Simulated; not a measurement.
# MgH2O2 (model structure): what the settings do to the optical spectrum

How far do the settings move the optical read-outs of MgH2O2 (model structure)? The structure is a model built here, which may or may not match a known phase.

Program: an electronic-structure code. Level of theory: DFT, PBE, plane-wave PAW, default files, scalar-relativistic, independent-particle optical response without local fields. Results are calculated unless marked as measured.

**1. Starting point**

The cell holds 5 atoms: 1 Mg, 2 O and 2 H. Cell: a = 3.324 Å, b = 3.324 Å, c = 31.377 Å, α = 90.0°, β = 90.0°, γ = 59.2°. All Ca replaced by Mg in a single layer of CaH2O2. Vacuum lies along c. The height across the vacuum is the one that the program set for its solve, not the one typed.

**2. Relaxation**

Spectra hang on bond lengths, so the cell is first brought to its minimum.

This step: DFT, PBE, plane-wave PAW, default files, scalar-relativistic, relaxation.

input.yaml reads:

```yaml
crystal:
  lattice:
    - [3.32395283, 0.0, 0.0]
    - [1.70003209, 2.85631814, 0.0]
    - [0.0, 0.0, 20.14121473]
  atoms:
    - { symbol: Mg, position: [0.32933318, 0.33209018, 0.5] }
    - { symbol: O, position: [0.0, 0.0, 0.55200152] }
    - { symbol: O, position: [0.66142336, 0.66142336, 0.44799848] }
    - { symbol: H, position: [0.91172372, 0.08850572, 0.59405222] }
    - { symbol: H, position: [0.57291764, 0.74969964, 0.40594778] }
  periodic: [true, true, false]
kpoints:
  mp_grid: { grid: [9, 9, 1] }
scf:
  occupations: { method: fermi_dirac, width: 0.05 }
hamiltonian:
  xc: pbe
  pseudopotentials: { kind: paw }
output:
  forces: true
  stress: true
relax:
  f_tol: 0.02
  max_steps: 50
  cell: {}
```

Started as:

```bash
dft run input.yaml --threads 4 --pin off --max-ram 8192MiB --backend cpu --events-out ev --progress --plain --runs-dir out
```

Numbers of over 12 decimals in the logs are rounded to 6 here.

What it wrote:

```text
[...]
cell:  # Å, volume = 275.6856 Å³
    - [3.185046, -0.021243, 0]
    - [1.610734, 2.747819, 0]
    - [0, 0, 31.377304]
  atoms:
    - { symbol: Mg, position: [0.295138, 0.366286, 0.320952] }
    - { symbol: O, position: [-0.038175, 0.032968, 0.353896] }
    - { symbol: O, position: [0.628456, 0.699598, 0.288008] }
    - { symbol: H, position: [0.961642, 0.033086, 0.384613] }
    - { symbol: H, position: [0.628337, 0.699781, 0.257291] }
[key lines of the parts left out:]
SCF converged after 5 iterations
Free energy (F): -3094.014656 eV
Fermi energy:    -2.847965 eV
P = ½ c Tr σ = 0.0084 N/m
```

It took 6.7 s on 4 threads of AMD EPYC 9R45 (Zen 5), shared host; peak memory 0.62 GiB; 23 s of CPU time.

With the open boundary the program solves in a cell lengthened to 31.4 Å along the normal; volumes below are of that cell.

Relaxation path:

| step | energy less that of the first step (eV) | largest force component (eV/Å) | volume (Å³) |
| --- | --- | --- | --- |
| 1 | 0.0000 | 4.5876 | 297.90 |
| 2 | -0.3840 | 0.8691 | 286.56 |
| 3 | -0.4319 | 0.8362 | 278.53 |
| 4 | -0.4427 | 0.2413 | 278.60 |
| 5 | -0.4595 | 0.1310 | 274.74 |
| 6 | -0.4598 | 0.0051 | 277.31 |
| 7* | -0.4500 | 0.0079 | 277.31 |
| 8 | -0.4516 | 0.0044 | 275.69 |
| 9* | -0.4504 | 0.0043 | 275.69 |

Relaxation steps marked * repeat the geometry before them on a plane-wave basis chosen anew for their cell, so energy and pressure can jump there.

The run keeps the 2 symmetry operations that it works with, so distortions that break them were not tested.

| cell as run | before | after | change |
| --- | --- | --- | --- |
| a (Å) | 3.324 | 3.185 | -4.2 % |
| b (Å) | 3.324 | 3.185 | -4.2 % |
| γ (°) | 59.24 | 60.00 | +1.3 % |

The atoms that moved most (Å, along periodic axes as changes of fractional coordinates times the final cell, across vacuum about the mean position):

| atom | dx | dy | dz | length |
| --- | --- | --- | --- | --- |
| H5 | 0.096 | -0.138 | -0.103 | 0.198 |
| H4 | 0.070 | -0.153 | 0.103 | 0.198 |
| O2 | -0.068 | 0.091 | -0.014 | 0.115 |
| O3 | -0.044 | 0.106 | 0.014 | 0.115 |
| Mg1 | -0.054 | 0.095 | 0.000 | 0.109 |

The relaxed structure:

```cif
data_structure
_symmetry_space_group_name_H-M 'P 1'
_symmetry_Int_Tables_number 1
_cell_length_a 3.1851
_cell_length_b 3.1851
_cell_length_c 31.3773
_cell_angle_alpha 90.000
_cell_angle_beta 90.000
_cell_angle_gamma 60.004
_cell_volume 275.69
loop_
_atom_site_label
_atom_site_type_symbol
_atom_site_fract_x
_atom_site_fract_y
_atom_site_fract_z
_atom_site_occupancy
Mg1 Mg 0.29514 0.36629 0.32095 1
O2 O 0.96182 0.03297 0.35390 1
O3 O 0.62846 0.69960 0.28801 1
H4 H 0.96164 0.03309 0.38461 1
H5 H 0.62834 0.69978 0.25729 1
```

The relaxation ends with a largest force component of 0.0043 eV/Å.

**3. Spectrum**

With the density converged, the vertical transitions are summed over the zone.

This step: DFT, PBE, plane-wave PAW, default files, scalar-relativistic, independent-particle optical response without local fields.

input.yaml reads:

```yaml
crystal:
  lattice:
    - [3.1850461998, -0.0212432131, 0.0]
    - [1.6107338602, 2.7478185895, 0.0]
    - [0.0, 0.0, 19.0]
  atoms:
    - { symbol: Mg, position: [0.2951375562, 0.3662858038, 0.5] }
    - { symbol: O, position: [-0.0381750281, 0.0329675357, 0.5544054156] }
    - { symbol: O, position: [0.6284558243, 0.6995983881, 0.4455945844] }
    - { symbol: H, position: [0.9616423071, 0.0330861194, 0.6051328591] }
    - { symbol: H, position: [0.6283372406, 0.6997810529, 0.3948671409] }
kpoints:
  mp_grid: { grid: [10, 10, 1] }
scf:
  occupations: { method: fixed }
hamiltonian:
  xc: pbe
  pseudopotentials: { kind: paw }
output:
  optics:
    e_range: [0, 10]
    de: 0.05
    sigma: 0.1
    nscf_kmesh: { grid: [15, 15, 1] }
    bands: { spectra_wanted_up_to: 10 }
```

What it wrote:

```text
[...]
Crystal: 5 atoms, lattice volume = 166.937 Å³
Basis set: ecut = 420 eV, 3267 PW (Γ)
Bands: 17, of which v1, the nominal top of the filled ones, is band 12 counted from 1 (11 counted from 0)
[...]
k-points: 31 of 100 (time reversal used)
[...]
SCF 1 converged in 9 iterations: F = -3094.014673 eV  dr2 = 4.85e-13
[...]
SCF converged after 9 iterations
Free energy (F): -3094.014673 eV
[...]
Fermi energy:    -2.724499 eV
[...]
(head of the table of spectra)
# eps_inf(xx yy zz) = 1.419110 1.419117 1.445079
# eps_inf_bands = all
# eps_inf_summed_bands(xx yy zz) = 1.341044 1.341050 1.362486
# eps_inf_completed(xx yy zz) = 1.419110 1.419117 1.445079
# k_sum = mesh_cells
# eps2_relative_error = 0.0015
# eps_inf_relative_error = 0.0077
# f_sum_n_eff(xx yy zz) = 5.825978 5.825666 7.302491 of n_electrons = 24.000000
# f_sum_n_eff_momentum_only(xx yy zz) = 6.253604 6.253857 7.810793
# n_bands = 30
# n_bands_set_by = photon_energy
# valid_up_to_ev = 14.325970
# evaluated_top_ev = 92.050000
# all_electron_strengths = true
# band_completion = completed
# lanczos_steps = 10
# wanted_up_to_ev = 10.000000
# change_inside_cells = 0.0010 (estimated)
```

It took 7.9 s on 4 threads; peak memory 0.92 GiB; 30 s of CPU time.

Read-outs, printed or worked out from the files:

* static polarisability along x: 0.6337 Å
* onset (0.5 % absorbance, or the direct gap if higher): 3.362 eV
* strongest absorbance peak: 8.615 eV
* peak absorbance: 2.878 %
* least direct gap on the mesh: 3.362 eV
* bands summed: 30
* spectra valid up to: 14.33 eV
* program's estimate of the k-sum error in Im epsilon: 0.15 %
* electrons in the f-sum: 5.826

Table of absorbance of the free sheet, E ∥ x or y by photon energy; read off at these points:

| photon energy (eV) | absorbance of the free sheet, E ∥ x or y (%) |
| --- | --- |
| 3.000 | 0 |
| 3.250 | 0.0605 |
| 3.500 | 0.966 |
| 3.750 | 0.798 |
| 4.000 | 0.665 |
| 4.250 | 0.609 |
| 4.500 | 0.715 |
| 4.750 | 0.717 |
| 5.000 | 0.744 |
| 5.250 | 0.659 |
| 5.500 | 0.597 |
| 5.750 | 0.556 |
| 6.000 | 0.533 |
| 6.250 | 0.807 |
| 6.450 | 1.45 |
| 6.500 | 1.44 |
| 6.750 | 1.33 |
| 7.000 | 1.25 |
| 7.250 | 1.20 |
| 7.500 | 1.21 |
| 7.750 | 1.34 |
| 8.000 | 1.02 |
| 8.250 | 0.947 |
| 8.500 | 2.61 |
| 8.600 | 2.87 |
| 8.750 | 2.84 |
| 9.000 | 2.75 |
| 9.250 | 2.60 |
| 9.500 | 2.68 |
| 9.750 | 2.55 |
| 10.000 | 2.72 |

**4. Uniaxial strain, x +2.0 %**

How does the response follow a deformation of the cell?

input.yaml, as its differences from that of step 3:

```diff
@@ -2,4 +2,4 @@
   lattice:
-    - [3.1850461998, -0.0212432131, 0.0]
-    - [1.6107338602, 2.7478185895, 0.0]
+    - [3.2487471238, -0.0212432131, 0.0]
+    - [1.6429485374, 2.7478185895, 0.0]
     - [0.0, 0.0, 19.0]
@@ -23,3 +23,3 @@
     sigma: 0.1
-    nscf_kmesh: { grid: [15, 15, 1] }
+    nscf_kmesh: { grid: [14, 14, 1] }
     bands: { spectra_wanted_up_to: 10 }
```

What it wrote:

```text
[...]
Crystal: 5 atoms, lattice volume = 170.276 Å³
Basis set: ecut = 420 eV, 3383 PW (Γ)
Bands: 17, of which v1, the nominal top of the filled ones, is band 12 counted from 1 (11 counted from 0)
[...]
k-points: 52 of 100 (time reversal used)
[...]
SCF 1 converged in 10 iterations: F = -3094.006792 eV  dr2 = 8.17e-13
[...]
SCF converged after 10 iterations
Free energy (F): -3094.006792 eV
[...]
Fermi energy:    -2.791151 eV
[...]
(head of the table of spectra)
# eps_inf(xx yy zz) = 1.420636 1.417188 1.438376
# eps_inf_bands = all
# eps_inf_summed_bands(xx yy zz) = 1.343750 1.339908 1.356766
# eps_inf_completed(xx yy zz) = 1.420636 1.417188 1.438376
# k_sum = mesh_cells
# eps2_relative_error = 0.0013
# eps_inf_relative_error = 0.0072
# f_sum_n_eff(xx yy zz) = 5.799131 5.773087 7.256739 of n_electrons = 24.000000
# f_sum_n_eff_momentum_only(xx yy zz) = 6.242318 6.214750 7.775265
# n_bands = 30
# n_bands_set_by = photon_energy
# valid_up_to_ev = 14.186642
# evaluated_top_ev = 92.200000
# all_electron_strengths = true
# band_completion = completed
# lanczos_steps = 11
# wanted_up_to_ev = 10.000000
# change_inside_cells = 0.0012 (estimated)
```

The job ended after 13 s (4 threads; peak memory 1.2 GiB; 48 s of CPU time).

Numbers from this step:

| Property | Result |
| --- | --- |
| static polarisability along x | 0.6360 Å |
| onset (0.5 % absorbance, or the direct gap if higher) | 3.414 eV |
| strongest absorbance peak | 8.622 eV |
| peak absorbance | 3.068 % |
| least direct gap on the mesh | 3.377 eV |
| spectra valid up to | 14.19 eV |
| program's estimate of the k-sum error in Im epsilon | 0.13 % |
| electrons in the f-sum | 5.799 |

The atoms keep their fractional positions in the strained cell; they aren't relaxed.

The static polarisability goes from 0.634 to 0.636 Å, the least direct gap goes from 3.36 to 3.38 eV, the onset goes from 3.36 to 3.41 eV and the strongest peak stays at 8.62 eV, at 1.6 times the base run's time.

**5. What came out**

```
static polarisability along x                         : 0.634 Å
onset (0.5 % absorbance, or the direct gap if higher) : 3.36 eV
strongest absorbance peak                             : 8.62 eV
peak absorbance                                       : 2.88 %
```

What this shows: The static polarisability changes by under 1 % in “uniaxial strain, x +2.0 %”. In the base run the highest peak of the absorbance is 2.9 % of normally incident light, at 8.62 eV (E ∥ x, up to 10 eV). Excitons and phonon-assisted transitions are missing, and so are local fields; PBE gaps are as a rule too small, which pulls the onset down and the polarisability up. In the base run ε includes the program's bounded estimate of what the bands above those summed add. In the base run the cell is 19.0 Å high, and the in-plane polarisability is (ε − 1) times that height over 4π; a run in another cell uses its own height.

[Logs are printed without paths, hosts, clocks, repeated set-up lines and the standing remarks that a program may print on its own settings, such as how far it seeks lower states.]

[Hosts, paths, dates, database ids (printed as entryN), source tags and the programs' standing remarks are cut or masked in the printed files.]
